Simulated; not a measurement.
# Li_i (4-fold void) in Li5SbO5 (C2/m): charge-transition levels and formation energies, part 2 of 2

Wanted: the transition levels of a self-interstitial in Li5SbO5 (C2/m), from a cell of 88 host atoms with 1 Li put in.

Place-levels on PBEsol runs: charge-transition levels and formation energies with image-charge correction and potential alignment at the atomic sites.

So far. Step 3 (place-levels, PBEsol): Under PBEsol the gap is 3.13 eV, (+1/0) 3.29 (outside the gap) (with band filling), (0/−1) 2.89 (with band filling) eV; the steps are inverted, so the lowest state changes at (+1/−1) 3.09 eV.

## 5. place-levels, r2SCAN

Level of this step: place-levels on r2SCAN runs: charge-transition levels and formation energies with image-charge correction and potential alignment at the atomic sites.

r2SCAN on the same structure is run to see how far the result rests on the functional, though not on the errors that semilocal functionals share; the sampling changes too, to one point at (¼, ¼, ¼), so differences hold both changes.

Contents of qm1.r2scan/input.yaml:

```yaml
crystal:
  checkpoint: "../qm1.relax.run"
  host: checkpoint
total_charge: -1
basis:
  ecutwfc: 500
  xc_grid: 2
hamiltonian:
  xc: r2scan
kpoints:
  mp_grid: { grid: [1, 1, 1], shift: [0.25, 0.25, 0.25] }
scf:
  occupations: { method: fermi_dirac, width: 0.01 }
  max_iter: 100
output:
  forces: true
  eigenvalues: true
  charged_corrections:
    epsilon: [3.28, 3.42, 3.24]
    static_epsilon: [[14.06, 0.0, 0.71], [0.0, 11.71, 0.0], [0.71, 0.0, 10.3]]
    defect_position: [0.242796, 0.242796, 0.293623]
  eigenstates: { localisation: true }
  populations: true
  band_densities: [{ bands: [v1, v1] }, { bands: [c1, c1] }]
  write_density: true
  write_potential: true
  volumetric_format: npy
checkpoint:
  write: "../qm1.r2scan.run"
  compress: false
  write_wavefunctions: false
  write_every: 100000
```

It took 63 s on 4 threads of Arm Neoverse V1, shared host; peak memory 2.4 GiB; 4 min of CPU time.

Contents of levels.r2scan.yaml:

```yaml
host:
  run: host.r2scan.run
states: [qm1.r2scan.run, q0_M1.r2scan.run, qp1.r2scan.run]
geometry_from:
  qm1.r2scan.run: qm1.relax.run
  q0_M1.r2scan.run: q0_M1.relax.run
  qp1.r2scan.run: qp1.relax.run
  host.r2scan.run: host.relax.run
chemical_potentials:
  Li:
    energy: -205.1324
    dataset: "<sha256 of the dataset>"
```

Command:

```console
> dft place-levels levels.r2scan.yaml -- --threads 4 --pin off --max-ram 7536MiB
```

Numbers of over 12 decimals in the logs are rounded to 6 here.

What it wrote:

```text
(+1/0) 3.879 eV above the valence edge, in the conduction band; not on the lower envelope
[...]
formation energy of charge +1: -2.192 eV with the Fermi level at the valence edge
formation energy of charge 0: +1.687 eV with the Fermi level at the valence edge
formation energy of charge -1: +4.876 eV with the Fermi level at the valence edge
  edges by r2scan, gap 3.768 eV; the host is sampled to repeats of 8.06 Å
[... the lines on each state left out ...]
```

It took 0.26 s on 4 threads.

Under r2SCAN the gap is 3.77 eV, (+1/0) 3.88 (outside the gap), (0/−1) 3.19 eV; the steps are inverted, so the lowest state changes at (+1/−1) 3.53 eV.

## 6. What a wrong or other choice does

In this try the input is made faulty on purpose, to show what that does.

A choice is tested by changing it alone.

levels.try0.yaml is levels.point.yaml with these lines changed:

```diff
-static_epsilon:
-  - [14.06, 0.0, 0.71]
-  - [0.0, 11.71, 0.0]
-  - [0.71, 0.0, 10.3]
+static_epsilon: [3.28, 3.42, 3.24]
```

Command:

```console
> dft place-levels levels.try0.yaml -- --threads 4 --pin off --max-ram 7536MiB
```

What it wrote:

```text
[...]
formation energy of charge +1: -1.662 eV with the Fermi level at the valence edge
formation energy of charge 0: +1.447 eV with the Fermi level at the valence edge
formation energy of charge -1: +4.495 eV with the Fermi level at the valence edge
vertical -1 to 0: no energy, since no alignment is typed
vertical +1 to 0: no energy, since no alignment is typed
  edges by pbesol, gap 3.125 eV; the host is sampled to repeats of 16.11 Å
[... the lines on each state left out ...]
```

Elapsed: 0.39 s, on 4 threads of Arm Neoverse V1, shared host.

The change: the electronic dielectric constant for relaxed ions.

Levels in eV above the valence top; the changed ones are not the defect's:

```
           gap (eV)  (+1/0)  (0/−1)
  changed      3.13    3.11    3.05
as set up      3.13    3.29    2.89
```

The largest shift is 0.18 eV, band-filling terms included.

## 7. Another choice

In this try the input is made faulty on purpose, to show what that does.

Another version of the file is tried.

levels.try1.yaml is levels.point.yaml with these lines changed:

```diff
-states: [qm1.point.run, q0_M1.point.run, qp1.point.run]
+states: [qm1.relax.run, q0_M1.point.run, qp1.point.run]
-  qm1.point.run: qm1.relax.run
```

Command:

```console
> dft place-levels levels.try1.yaml -- --threads 4 --pin off --max-ram 7536MiB
```

What it wrote:

```text
Error: states: the states of charge -1 and +0 were not made alike: the mesh or its shifts (kpoints.further_shifts), scf.occupations
```

Wall time 0.31 s (4 threads of Arm Neoverse V1, shared host).

The change: a state from another k-mesh.

The command refused this file.

## 8. Side by side

Levels between neighbouring charges, in eV above each run's own valence top:

```
                                        gap (eV)  (+1/0)  (0/−1)  CPU time a state at this stage (restarts are quicker than cold starts)
            PBEsol, 2×2×2 shifted mesh      3.13    3.29    2.89                                                                  14 min
r2SCAN on PBEsol structures, (¼, ¼, ¼)      3.77    3.88    3.19                                                                 6.6 min
```

## 9. Outcome

- gap of the host: 3.13 eV (PBEsol)
- level (plus 1/0): 3.29 eV above the valence top, past the conduction bottom, not a change between lowest states (3.42 eV above the valence top without the band-filling term)
- level (0/minus 1): 2.89 eV above the valence top, not a change between lowest states (2.76 eV above the valence top without the band-filling term)
- level (plus 1/minus 1): 3.09 eV above the valence top
- lowest of the charges placed, just above the valence top (0.02 eV): +1
- lowest of the charges placed, just below the conduction bottom (0.02 eV): −1
- lowest formation energy at mid-gap of the charges run, elemental references: -0.41 eV

In words: Of the charges placed (−1, 0 and +1), the lowest changes at 3.09 eV (+1/−1) above the valence top, in a gap of 3.13 eV. (+1/−1) lies nearer to a band edge than the share of the finite-size correction in it (0.07 eV), and that correction holds for a localised charge alone. (+1/−1) passes over charge 0, which lies 0.20 eV above the two there; a lower structure or spin state of it, if missed, would change that. Charges above +1 and below −1 were not placed, so these runs say nothing of levels that involve them. States placed: +1 at 0 μB; 0 at 1 μB; −1 at 0 μB. Other spin states or structures, where not listed, weren't placed. The program finds carriers beyond a band edge of the host and adds a band-filling term at charge 0 (-0.13 eV); steps to such a charge show no bound level, and a defect level inside a band would be read the same way. At charge −1 the atom put in ends up to 0.9 Å from its starting place, so the name tells the start alone and the levels can join different sites. Going from one point at (¼, ¼, ¼) to a 2×2×2 shifted mesh moves formation energies against the elements by up to 0.08 eV; band-filling terms, which differ between samplings, are in these energies. The program doubts the alignment of potentials for at least one state, a sign that the cell is small. Limits: the images are only 8.1 Å apart; PBEsol makes the gap too small and tends to spread out bound carriers; where a gas molecule sets a chemical potential or the host's formation energy, its binding is uncorrected; spin–orbit coupling, which can matter with heavy atoms, is left out; force components of up to 0.44 eV/Å remain in a run at the final settings.

[Logs are printed without paths, hosts, clocks, repeated set-up lines and the standing remarks that a program may print on its own settings, such as how far it seeks lower states.]

[Hosts, paths, dates, database ids (printed as entryN), source tags and the programs' standing remarks are cut or masked in the printed files.]

[Where a table of states has a column of steps, it counts the stored structures, which are thinned; the runs took as many ionic steps or more.]

[A defect's name tells the site on which it was built; relaxed atoms can leave that site.]

[For some hosts the program warned that the k-mesh of the response run may be too coarse for force constants and the static dielectric constant; such warnings are not shown here.]
